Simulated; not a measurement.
# The antisite Zn_S in ZnS (F-43m) at charge +1, part 2 of 2

How does the lattice of ZnS (F-43m) respond to Zn_S at charge +1, and which states lie at the filling edge? The model is a cell of 54 host atoms with 1 S taken out and 1 Zn put in.

Plane-wave PAW DFT, r2SCAN; relaxation and single points of a defect supercell at fixed charge in a uniform background.

So far: The structure; Relaxation, r2SCAN.

### Step 3. Single point

Level of this step: plane-wave PAW DFT, r2SCAN; single point of a charged defect supercell on the structure relaxed with r2SCAN; PAW set soft_1.

The relaxed structure is kept and the sampling changed to a 2×2×2 shifted mesh. This run also reports how far each state near the gap is spread, and the spin density at the nuclei.

The sampling is now a 2×2×2 shifted mesh.

Input file qp1_M1.point/input.yaml:

```yaml
crystal:
  checkpoint: "../qp1_M1.relax.run"
  host: checkpoint
total_charge: 1
basis:
  ecutwfc: 500
  xc_grid: 2
hamiltonian:
  xc: r2scan
  pseudopotentials: { kind: paw, paw: { folder: soft_1 } }
kpoints:
  mp_grid: { grid: [2, 2, 2], shift: [0.5, 0.5, 0.5] }
magnetization:
  spin_polarized: true
  initial_magnetization: 1
  spin_locking: { lock_magnetization: hard }
scf:
  occupations: { method: fermi_dirac, width: 0.01 }
  max_iter: 80
output:
  forces: true
  eigenvalues: true
  charged_corrections:
    epsilon: 6.09
    static_epsilon: 9.21
    defect_position: [0.25, 0.583333, 0.583333]
  eigenstates: { localisation: true }
  populations: true
  efg: {}
checkpoint:
  read: "../qp1_M1.relax.run"
  write: "../qp1_M1.point.run"
  compress: false
  write_wavefunctions: false
  write_every: 100000
```

Launch:

```bash
> dft run input.yaml --threads 4 --pin off --max-ram 15073MiB --backend cpu --events-out ev --progress --plain --runs-dir out
```

Numbers of over 12 decimals in the logs are rounded to 6 here.

The log of the run:

```text
[...]
crystal.checkpoint: the structure is that of <dir>, a `relax` run, at its step 6: its result, under r2scan at a charge of 1 e; 54 atoms read, 0 with a starting moment; crystal.structure_sha256 for this input is
[...]
Crystal: 54 atoms, lattice volume = 1057.178 Å³
Basis set: ecut = 500 eV, 26813 PW (Γ), exchange–correlation on 180×180×180 points (8 copies of the dense FFT grid, shifted against one another)
Bands: 300, of which v1, the nominal top of the filled ones, is band 246 counted from 1 (245 counted from 0)
Symmetry: 1 space group operations
[...]
k-points: 4 of 8 (time reversal used)
[...]
Stability of the state it starts from, as read at its close in the collinear treatment: not read, because the mixer in use, unlike msr1, does not test its closes by its own steps (another_mixer); its run was given moments
Starting moments: Σ|m| = 1 μB on 54 of 54 sites; this step starts from the density that it was given
[...]
SCF iter  14: F=-116725.146175 eV  HF=-116725.146175 eV  |F-HF|=6.45e-9  |Δ(HF+E_count)|=   4.96e-9  Δρ=4.94e-7 (↑4.94e-7 ↓4.86e-7)  dr2=1.12e-8  dr2_τ=5.23e-11  dr2_m=2.23e-10  M=1.000 μB ∫|m|=1.084 μB  ethr=6.12e-12  ⟨swp⟩=3.6  Hψ=6151  notcnv=0
SCF 1 converged in 14 iterations: F = -116725.146175 eV  dr2 = 1.12e-8
[...]
this state was not tested for a lower state beside it, because the mixer in use, unlike msr1, does not test its closes by its own steps (another_mixer; see scf.mixing.algorithm and scf.lower_state_search)
SCF converged after 14 iterations
Magnetization: 1.0000 μB (246.0000 up, 245.0000 down)
Absolute magnetization: 1.1077 μB (∫|ρ↑−ρ↓|, with the PAW one-centre terms)
[...]
Per-site moments (μB) at R_I (Å): [(1.849727720805037e-5, 0.957210), (0.000476112, 0.955742), (1.2031597020187816e-5, 0.953059), [... 51 left out ...]
Free energy (F): -116725.146175 eV
[...]
Internal energy: -116725.146175 eV  (E = F + TS)
E sigma→0 (E₀):  -116725.146175 eV
Fermi energy:    7.429003 (↑ 7.429003, ↓ 6.600478) eV
[...]
--- Forces (eV/Å), atoms counted from 1 ---
  atom   1  Zn     0.02730496     0.02458627     0.02658418
  atom   2  S     -0.00702489    -0.01764544    -0.02087820
  [... 3 atoms left out ...]
  atom   6  S      0.01569180    -0.04076675    -0.02523488
  [... 3 atoms left out ...]
  atom  10  Zn     0.01163713    -0.07746986    -0.02858153
  [... 6 atoms left out ...]
  atom  17  Zn     0.01220304    -0.01179237     0.02246454
  [... 4 atoms left out ...]
  atom  22  S     -0.03450607    -0.03356947     0.02222396
  [... 3 atoms left out ...]
  atom  26  S     -0.02348139     0.01751046    -0.02794830
  [... 2 atoms left out ...]
  atom  29  Zn    -0.01733068     0.13862791    -0.02502861
  [... 3 atoms left out ...]
  atom  33  Zn     0.01330915    -0.02922282     0.06104138
  [... 1 atom left out ...]
  atom  35  Zn    -0.00532126     0.08968872     0.03116986
  [... 12 atoms left out ...]
  atom  48  S     -0.02668932     0.02395852    -0.03518430
  [... 3 atoms left out ...]
  atom  52  S     -0.00571765    -0.05355037     0.03159817
  [... 2 atoms left out ...]
  max |Σ_I F_I| component: 6.08e-4 eV/Å
--- PAW observables at the nuclei: V_zz in 10²¹ V/m², potentials from the cell's mean, atoms counted from 1 ---
  [... 10 lines on atoms farther from the defect left out ...]
  atom   6  S  V_zz =    +2.164103   η = 0.5374   by run symmetry: allowed
            electrostatic potential = -1632.513114 V   contact ρ = 19866.042760 e/Å³   contact ρ_s (e/Å³): all electrons +0.030034, valence +0.029774
  [... 6 lines on atoms farther from the defect left out ...]
  atom  10  Zn V_zz =   -14.729012   η = 0.0202   by run symmetry: allowed
[...]
atom  17  Zn V_zz =    +8.239747   η = 0.3510   by run symmetry: allowed
[...]
atom  22  S  V_zz =    +2.199086   η = 0.5064   by run symmetry: allowed
[...]
atom  26  S  V_zz =    +2.187045   η = 0.4002   by run symmetry: allowed
[...]
atom  29  Zn V_zz =   +11.724838   η = 0.1345   by run symmetry: allowed
[...]
atom  33  Zn V_zz =    +9.336471   η = 0.2848   by run symmetry: allowed
[...]
atom  35  Zn V_zz =    +1.667273   η = 0.6745   by run symmetry: allowed
[...]
atom  48  S  V_zz =    +2.066305   η = 0.4075   by run symmetry: allowed
[...]
atom  52  S  V_zz =    +1.861171   η = 0.5378   by run symmetry: allowed
[...]
--- Charged-cell corrections in eV (Makov–Payne, q = +1.000 e, ε = 6.090 of the electrons, 9.210 with the ions) ---
[...]
E_corr1          = +0.335193  (monopole, q²α_M/2εL)
  F Makov-Payne    = n/a  (the rows are of the electrons' constant alone; dft place-levels tells what screens the charge)
[...]
--- Band table (eV; the first three rows and the last of 8) ---
[...]
[... further k-points left out ...]
--- Löwdin populations: 54 sites ---
  site symbol       q [e]    m [muB]
     0     Zn     10.6709     0.0000
     1      S      7.1248     0.0003
  [... 3 atoms left out ...]
     5      S      7.1114    -0.0005
  [... 3 atoms left out ...]
     9     Zn     11.6573    -0.0011
  [... 6 atoms left out ...]
    16     Zn     10.7950     0.0623
  [... 4 atoms left out ...]
    21      S      7.1112    -0.0007
  [... 3 atoms left out ...]
    25      S      7.1141     0.0021
  [... 2 atoms left out ...]
    28     Zn     10.7506     0.0096
  [... 3 atoms left out ...]
    32     Zn     10.7796     0.0428
  [... 1 atom left out ...]
    34     Zn     10.9053     0.1942
  [... 12 atoms left out ...]
    47      S      7.1158     0.0048
  [... 3 atoms left out ...]
    51      S      7.1161     0.0074
  [... 2 atoms left out ...]
  spilling = 0.011334 (of n_electrons = 491.000000)
```

Wall time 7.3 min (4 threads of Arm Neoverse V2, shared host); peak memory 8.1 GiB.

In the SCF lines HF is the Harris–Foulkes energy and dr2 the Hartree energy of the density residual, in eV; the loop may stop once dr2 is under the threshold and the program's other checks hold. Hψ counts applications of the Hamiltonian.

Under r2SCAN at a 2×2×2 shifted mesh the largest force component on this structure is 0.14 eV/Å, so it isn't at rest in these settings.

States next to the filling edge at the first k-point, on the run's own zero (eigenstates.tsv). The participation number counts the atoms that a state is spread over, of 54; bands count from 0.

| spin | band | energy (eV) | occupation | participation | largest share on | share |
| --- | --- | --- | --- | --- | --- | --- |
| down | 239 | 4.894 | 1.00 | 37.9 | S48 | 0.04 |
| down | 240 | 5.056 | 1.00 | 44.0 | S36 | 0.04 |
| down | 241 | 5.073 | 1.00 | 38.8 | S36 | 0.04 |
| down | 242 | 5.077 | 1.00 | 38.6 | S50 | 0.04 |
| down | 243 | 5.474 | 1.00 | 34.7 | S54 | 0.05 |
| down | 244 | 5.477 | 1.00 | 34.6 | S54 | 0.05 |
| down | 245 | 8.039 | 0.00 | 7.3 | Zn10 | 0.27 |
| down | 246 | 8.330 | 0.00 | 6.6 | Zn10 | 0.30 |
| down | 247 | 8.346 | 0.00 | 6.6 | Zn10 | 0.29 |
| down | 248 | 8.864 | 0.00 | 52.3 | Zn43 | 0.03 |
| down | 249 | 9.542 | 0.00 | 46.8 | Zn23 | 0.03 |
| up | 240 | 5.033 | 1.00 | 41.3 | S36 | 0.04 |
| up | 241 | 5.062 | 1.00 | 39.1 | S36 | 0.04 |
| up | 242 | 5.067 | 1.00 | 38.8 | S50 | 0.04 |
| up | 243 | 5.465 | 1.00 | 34.6 | S32 | 0.05 |
| up | 244 | 5.468 | 1.00 | 34.6 | S54 | 0.05 |
| up | 245 | 7.221 | 1.00 | 6.7 | Zn10 | 0.29 |
| up | 246 | 8.126 | 0.00 | 6.6 | Zn10 | 0.30 |
| up | 247 | 8.195 | 0.00 | 6.4 | Zn10 | 0.30 |
| up | 248 | 8.841 | 0.00 | 51.9 | Zn43 | 0.03 |
| up | 249 | 9.528 | 0.00 | 46.5 | Zn23 | 0.03 |
| up | 250 | 9.666 | 0.00 | 43.5 | Zn45 | 0.05 |

Under r2SCAN at the first k-point of a 2×2×2 shifted mesh, the highest filled state is spin up, spread over 7 of 54 atoms, and the lowest empty one, 0.82 eV above it, is spin down, spread over 7 of 54 atoms.

Löwdin populations of the atoms near the centre, and their excess over far atoms of the same element, which can also hold differences between inequivalent host sites (the log counts sites from 0):

```
atom  distance from the centre (Å)  electrons  excess
Zn10                          0.14     11.657   0.985
Zn35                          2.54     10.905   0.233
Zn17                          2.55     10.795   0.123
Zn33                          2.57     10.780   0.108
Zn29                          2.62     10.751   0.079
 S48                          3.77      7.116  -0.009
 S26                          3.77      7.114  -0.010
 S52                          3.79      7.116  -0.008
```

The largest moments in the atoms' spheres: Zn10 0.09, Zn35 0.08, S28 0.03, S12 0.03, S46 0.02, S16 0.02 μB.

Isotropic hyperfine couplings from the contact spin densities (Fermi contact term with core polarisation, no dipolar part), the largest:

```csv
atom,isotope,distance from the centre (Å),contact spin density (e/Å³),A (MHz)
Zn35,67Zn,2.54,6.65,276.2
Zn17,67Zn,2.55,1.83,76.0
Zn33,67Zn,2.57,1.23,51.2
S28,33S,3.89,0.641,32.6
S12,33S,3.88,0.589,30.0
Zn10,67Zn,0.14,-0.638,-26.5
S16,33S,3.86,0.468,23.8
S46,33S,3.88,0.447,22.7
Zn53,67Zn,5.87,0.480,19.9
S8,33S,3.87,0.378,19.2
```

From the caveats of place-levels on the r2SCAN run of this state at a 2×2×2 shifted mesh, each cut to its opening words:

- charge +1 (1 μB): its alignment with the host at atomic sites is doubtful: the mean over the far sites moves by -0.0689 eV from their farther parts to their nearer, more than [...]
- charge +1 (1 μB): flagged: stability check not made

### Step 4. Outcome

```
charge                                                                 : +1
total moment                                                           : 1.00 μB, locked in the input
energy gained in the first finished relaxation of this state as set up : 1.42 eV, from the randomly displaced start
largest displacement from the ideal sites                              : 0.29 Å
neighbours of Zn10                                                     : Zn 2.41, Zn 2.59, Zn 2.61, Zn 2.69, S 3.73, S 3.76, S 3.77, S 3.77, S 3.78, S 3.78, S 3.79, S 3.82, S 3.82 Å
correction by place-levels, image charge and alignment (r2SCAN)        : 0.18 eV
move of Zn10 off its site                                              : 0.14 Å
highest filled state at the first k-point                              : spin up, spread over 7 of 54 atoms
lowest empty state at the first k-point                                : 0.82 eV above it, spin down, spread over 7 of 54 atoms
largest contact hyperfine coupling                                     : 276 MHz (67Zn, Zn35)
```

In words: At charge +1 the cell relaxes by 1.42 eV from its start (a figure that depends in part on that start) in its first finished relaxation; after the last one (r2SCAN) atoms stand up to 0.29 Å from the ideal sites; at the first k-point the highest filled state is spread over 7 of 54 atoms and the lowest empty one lies 0.82 eV above it. place-levels (r2SCAN) holds charge +1 at 1 μB, and puts (+2/+1) at 1.38 eV and (+1/0) at 1.61 eV above the valence top, with a gap of 2.70 eV. The energy fell by 1.425 eV from the randomly displaced start; against the sites as typed, Zn29 ends farthest off, by 0.29 Å, once the mean shift is taken out. Against a neutral run at the same places, place-levels reads the difference in charge as narrow (1.12 Å where it is widest against the cell, wide from 1.62 Å); the carrier so read can be that of either run. What this leaves open: r2SCAN makes the gap too small and tends to spread out bound carriers; force components of up to 0.14 eV/Å remain in a run at the final settings.

[Logs are printed without paths, hosts, clocks, repeated set-up lines and the standing remarks that a program may print on its own settings, such as how far it seeks lower states.]

[Hosts, paths, dates, database ids (printed as entryN), source tags and the programs' standing remarks are cut or masked in the printed files.]

[A defect's name tells the site on which it was built; relaxed atoms can leave that site.]

[For some hosts the program warned that the k-mesh of the response run may be too coarse for force constants and the static dielectric constant; such warnings are not shown here.]
